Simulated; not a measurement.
## ScAl (Pm-3m): phonon inputs changed

Aim: a phonon run on ScAl (Pm-3m) at the usual settings, then tests of other inputs against it.

Program: an electronic-structure code. Level of theory: DFT LDA, scalar-relativistic, plane waves, PAW. Results are calculated unless marked as measured.

This is a report of a sequence of runs, with most program output left out.

## Step 1: The starting structure

The structure is cubic, space group Pm-3m (No. 221). The conventional cell has a = 3.307 Å, b = 3.307 Å, c = 3.307 Å, α = 90.00°, β = 90.00°, γ = 90.00°. Sc has 8 Al at 2.86 Å nearest. Nearest to Al lie 8 Sc at 2.86 Å. Farther neighbours are not listed.

## Step 2: Modes at Γ

The cell comes from relaxations at this level that are not shown. The zone centre comes first: it holds the modes that light can see, as far as symmetry allows. No field response is asked, since the mesh shows no gap.

input.yaml reads:

```yaml
crystal:
  lattice:
    - [3.3070649254, 0.0, 0.0]
    - [0.0, 3.3070649254, 0.0]
    - [0.0, 0.0, 3.3070649254]
  atoms:
    - { symbol: Sc, position: [0.5, 0.5, 0.5] }
    - { symbol: Al, position: [0.0, 0.0, 0.0] }
kpoints:
  mp_grid: { grid: [12, 12, 12] }
hamiltonian:
  xc: lda
scf:
  occupations: { method: methfessel_paxton, width: 0.15 }
output:
  eigenvalues: true
phonons:
  method: dfpt
```

Command:

```
dft run input.yaml --threads 4 --pin off --max-ram 7168MiB --backend cpu --events-out ev --progress --plain --runs-dir out
```

Run time: 8.2 s. Hardware: 4 threads of Arm Neoverse N1, shared host; peak memory 0.54 GiB; 30 s of CPU time.

This step gave:

* volume per atom: 18.08 Å³
* gap on the k-mesh: 0 eV
* sum-rule residual before enforcement: 1.54e-5 eV/Å²
* point group: m-3m
* highest optical mode at the zone centre (no LO-TO term): 296.3 cm⁻¹
* lowest optical zone-centre mode: 296.3 cm⁻¹

Patterns of degenerate modes are one choice out of their space. The modes at Γ (shares of kinetic energy by element, %):

```
mode  frequency (cm⁻¹)  symmetry  Sc %  Al %
   1               0.0  acoustic    62    38
   2               0.0  acoustic    62    38
   3               0.0  acoustic    62    38
   4             296.3       T1u    38    62
   5             296.3       T1u    38    62
   6             296.3       T1u    38    62
```

Displacements in mode 4 (296.3 cm⁻¹), the largest set to 1:
```
Sc1  0.00  0.00 -0.60
Al2  0.00  0.00  1.00
```

Before it was imposed, the acoustic sum rule was missed by 1.5e-5 eV/Å². Small misses are needed for a sound result but don't prove that mesh and cutoff are converged. The lowest optical mode is real, 296 cm⁻¹.

## Step 3: Phonons on a q mesh

Stability and thermal properties need the whole zone. Linear response on a 4×4×4 q mesh gives force constants as far as a supercell of that size would.

input.yaml, as its differences from that of step 2:

```diff
@@ -18 +18,8 @@
   method: dfpt
+  qmesh: [4, 4, 4]
+  temperatures: { t_max: 1000, t_step: 50 }
+  qpath:
+    path:
+      - [[0.0, 0.0, 0.0], [0.0, 0.5, 0.0], [0.5, 0.5, 0.0], [0.0, 0.0, 0.0], [0.5, 0.5, 0.5], [0.0, 0.5, 0.0]]
+      - [[0.5, 0.5, 0.5], [0.5, 0.5, 0.0]]
+    npoints: 10
```

It took 3.8 min on 4 threads; peak memory 1.2 GiB; 15 min of CPU time.

Numbers from this step:

```
sum-rule residual before enforcement                    : 1.31e-5 eV/Å²
lowest frequency on the path                            : 0 cm⁻¹
highest frequency on the path or at a solved wavevector : 356.5 cm⁻¹
mean frequency                                          : 224 cm⁻¹
Debye temperature (second moment)                       : 444 K
logarithmic mean frequency                              : 204.7 cm⁻¹
lowest mode on the q mesh (acoustic modes at Γ apart)   : 55.25 cm⁻¹
zero-point energy per atom                              : 41.65 meV
heat capacity at 300 K                                  : 22.44 J/(mol atoms K)
vibrational entropy at 300 K                            : 26.71 J/(mol atoms K)
```

Frequencies (cm⁻¹) solved at each irreducible wavevector; negative means imaginary. Frequencies by wavevector, by row:

```
q in reciprocal lattice units  star  mode 1  mode 2  mode 3  mode 4  mode 5  mode 6
                        0 0 0     1       0       0       0   296.3   296.3   296.3
                     0 0 0.25     6   130.3   130.3   135.1   280.7   280.7   292.4
                     0 0 -0.5     3   184.8   184.8   249.6   250.9   251.8   251.8
                  0 0.25 0.25    12    55.2   160.2     211   258.6   269.4   325.9
                  0 0.25 -0.5    12   110.5   152.1   179.5   260.6   318.9   325.2
                  0 -0.5 -0.5     3    60.6    60.6   169.7     270   356.5   356.5
               0.25 0.25 0.25     8   138.7   138.7   172.9   301.2   304.9   304.9
               0.25 0.25 -0.5    12   104.2     160   216.5   256.8   322.9   336.3
               0.25 -0.5 -0.5     6   146.2   146.2   215.9   279.1   334.9   334.9
               -0.5 -0.5 -0.5     1   238.7   238.7   238.7   288.4   288.4   288.4
```

Symmetry leaves 10 wavevectors to solve. The lowest mode among them, the acoustic zeros apart, lies at q = (0, 0.25, 0.25) and is real, 55.2 cm⁻¹.

## Step 4: Test: a key typed from memory

The change under test: a key typed from memory. Against the base run the input also has no q mesh and a cap on SCF iterations.

input.yaml, the sections that differ from step 3:

```yaml
scf:
  occupations: { method: methfessel_paxton, width: 0.15 }
  max_iter: 50
phonons:
  method: dfpt
  dielectrics: [2, 2, 2]
# crystal, kpoints, hamiltonian, output: as in step 3
```

It took 0.01 s on 4 threads; peak memory 0.17 GiB.

The program refused the input before any cycle.

The program's message: “Error: YAML parse error: error: line 20 column 3: unknown field `dielectrics`, expected one of method, supercell, amplitude, qpath, qmesh, interpolated_qmesh, qpoints, eigenvectors, temperatures, dr2_ …”

A key was misspelt on purpose.

## Step 5: Test: a typed displacement of 0.03 Å

The change under test: a typed displacement of 0.03 Å. A short step drowns in force noise and a long one picks up anharmonic terms. Against the base run the input also has finite displacements, to which this key belongs, in place of linear response, in a 2×2×2 supercell.

input.yaml, the sections that differ from step 4:

```yaml
scf:
  occupations: { method: methfessel_paxton, width: 0.15 }
phonons:
  method: fd
  supercell: [2, 2, 2]
  temperatures: { t_max: 1000, t_step: 50 }
  qpath:
    path:
      - [[0.0, 0.0, 0.0], [0.0, 0.5, 0.0], [0.5, 0.5, 0.0], [0.0, 0.0, 0.0], [0.5, 0.5, 0.5], [0.0, 0.5, 0.0]]
      - [[0.5, 0.5, 0.5], [0.5, 0.5, 0.0]]
    npoints: 10
  amplitude: 0.03
# crystal, kpoints, hamiltonian, output: as in step 4
```

Elapsed: 65 s, on 4 threads; peak memory 1.5 GiB.

The run was cut off at the time limit after its SCF cycle had converged; no result of it is taken.

The program's message: “Warning: RAYON”

## Step 6: Test: cold smearing 0.2 eV

The change under test: cold smearing 0.2 eV. Smearing changes how the states near the Fermi level or the gap screen a displacement. Against the base run the input also has a 2×2×2 q mesh.

input.yaml, the sections that differ from step 5:

```yaml
scf:
  occupations: { method: cold, width: 0.2 }
phonons:
  method: dfpt
  qmesh: [2, 2, 2]
  temperatures: { t_max: 1000, t_step: 50 }
  qpath:
    path:
      - [[0.0, 0.0, 0.0], [0.0, 0.5, 0.0], [0.5, 0.5, 0.0], [0.0, 0.0, 0.0], [0.5, 0.5, 0.5], [0.0, 0.5, 0.0]]
      - [[0.5, 0.5, 0.5], [0.5, 0.5, 0.0]]
    npoints: 10
# crystal, kpoints, hamiltonian, output: as in step 5
```

The job ended after 43 s (4 threads; peak memory 0.67 GiB; 2.7 min of CPU time).

This step gave:

```
sum-rule residual before enforcement                    : 8.78e-6 eV/Å²
highest frequency on the path or at a solved wavevector : 356.2 cm⁻¹
mean frequency                                          : 223.5 cm⁻¹
logarithmic mean frequency                              : 203.8 cm⁻¹
highest optical mode at the zone centre (no LO-TO term) : 296.2 cm⁻¹
lowest optical zone-centre mode                         : 296.2 cm⁻¹
lowest mode on the q mesh (acoustic modes at Γ apart)   : 60.26 cm⁻¹
zero-point energy per atom                              : 41.55 meV
heat capacity at 300 K                                  : 22.45 J/(mol atoms K)
vibrational entropy at 300 K                            : 26.82 J/(mol atoms K)
```

Frequencies (cm⁻¹) solved at each irreducible wavevector; negative means imaginary. Frequencies by wavevector, by row:

```
q in reciprocal lattice units  star  mode 1  mode 2  mode 3  mode 4  mode 5  mode 6
                        0 0 0     1       0       0       0   296.2   296.2   296.2
                     0 0 -0.5     3   187.3   187.3   249.4   251.4   252.1   252.1
                  0 -0.5 -0.5     3    60.3    60.3   169.8   269.9   356.2   356.2
               -0.5 -0.5 -0.5     1   239.2   239.2   239.2   288.2   288.2   288.2
```

Patterns of degenerate modes are one choice out of their space. The modes at Γ (shares of kinetic energy by element, %):

```
mode  frequency (cm⁻¹)  symmetry  Sc %  Al %
   1               0.0  acoustic    62    38
   2               0.0  acoustic    62    38
   3               0.0  acoustic    62    38
   4             296.2       T1u    38    62
   5             296.2       T1u    38    62
   6             296.2       T1u    38    62
```

With cold smearing 0.2 eV the modes at Γ move by less than 0.1 cm⁻¹.

## Step 7: Test: listed wavevectors

The change under test: listed wavevectors. Wavevectors can be solved one by one, with no interpolation.

input.yaml, the sections that differ from step 6:

```yaml
scf:
  occupations: { method: methfessel_paxton, width: 0.15 }
phonons:
  method: dfpt
  qpoints: [[0.5, 0, 0], [0.5, 0.5, 0], [0.25, 0, 0]]
# crystal, kpoints, hamiltonian, output: as in step 6
```

It took 59 s on 4 threads; peak memory 0.87 GiB; 3.7 min of CPU time.

This step gave:

* sum-rule residual before enforcement: 1.31e-5 eV/Å²
* highest optical mode at the zone centre (no LO-TO term): 296.3 cm⁻¹
* lowest optical zone-centre mode: 296.3 cm⁻¹

Frequencies (cm⁻¹) solved at each listed wavevector; negative means imaginary. Points related by symmetry give equal rows. Frequencies by wavevector, by row:

```
q in reciprocal lattice units  mode 1  mode 2  mode 3  mode 4  mode 5  mode 6
                      0.5 0 0   184.8   184.8   249.6   250.9   251.8   251.8
                    0.5 0.5 0    60.6    60.6   169.7     270   356.5   356.5
                     0.25 0 0   130.3   130.3   135.1   280.7   280.7   292.4
```

Patterns of degenerate modes are one choice out of their space. The modes at Γ (shares of kinetic energy by element, %):

(Unchanged from step 2.)

Solved one by one, the lowest modes are 184.8 cm⁻¹ at q = (0.5, 0, 0), 60.6 cm⁻¹ at q = (0.5, 0.5, 0) and 130.3 cm⁻¹ at q = (0.25, 0, 0).

## Step 8: What came out

| Item | Value |
| --- | --- |
| highest optical mode at the zone centre (no LO-TO term), base | 296 cm⁻¹ |
| lowest optical zone-centre mode, base | 296 cm⁻¹ |
| highest optical mode at the zone centre (no LO-TO term), cold smearing 0.2 eV | 296 cm⁻¹ |
| lowest optical zone-centre mode, cold smearing 0.2 eV | 296 cm⁻¹ |
| highest optical mode at the zone centre (no LO-TO term), listed wavevectors | 296 cm⁻¹ |
| lowest optical zone-centre mode, listed wavevectors | 296 cm⁻¹ |

In words: With a key typed from memory the run was refused at the start: a misspelt key. With a typed displacement of 0.03 Å the run was stopped at its time limit after 65 s, which says nothing on the setting. With cold smearing 0.2 eV the modes at Γ move by less than 0.1 cm⁻¹. Solved one by one, the lowest modes are 184.8 cm⁻¹ at q = (0.5, 0, 0), 60.6 cm⁻¹ at q = (0.5, 0.5, 0) and 130.3 cm⁻¹ at q = (0.25, 0, 0). With no gap, or one that is small against the smearing, the frequencies hang on the k mesh and the smearing, most of all near Kohn anomalies. These are harmonic frequencies at zero temperature: anharmonic shifts, linewidths and thermal expansion are left out.

[Logs are printed without paths, hosts, clocks, repeated set-up lines and the standing remarks that a program may print on its own settings, such as how far it seeks lower states.]

[Hosts, paths, dates, database ids (printed as entryN), source tags and the programs' standing remarks are cut or masked in the printed files.]
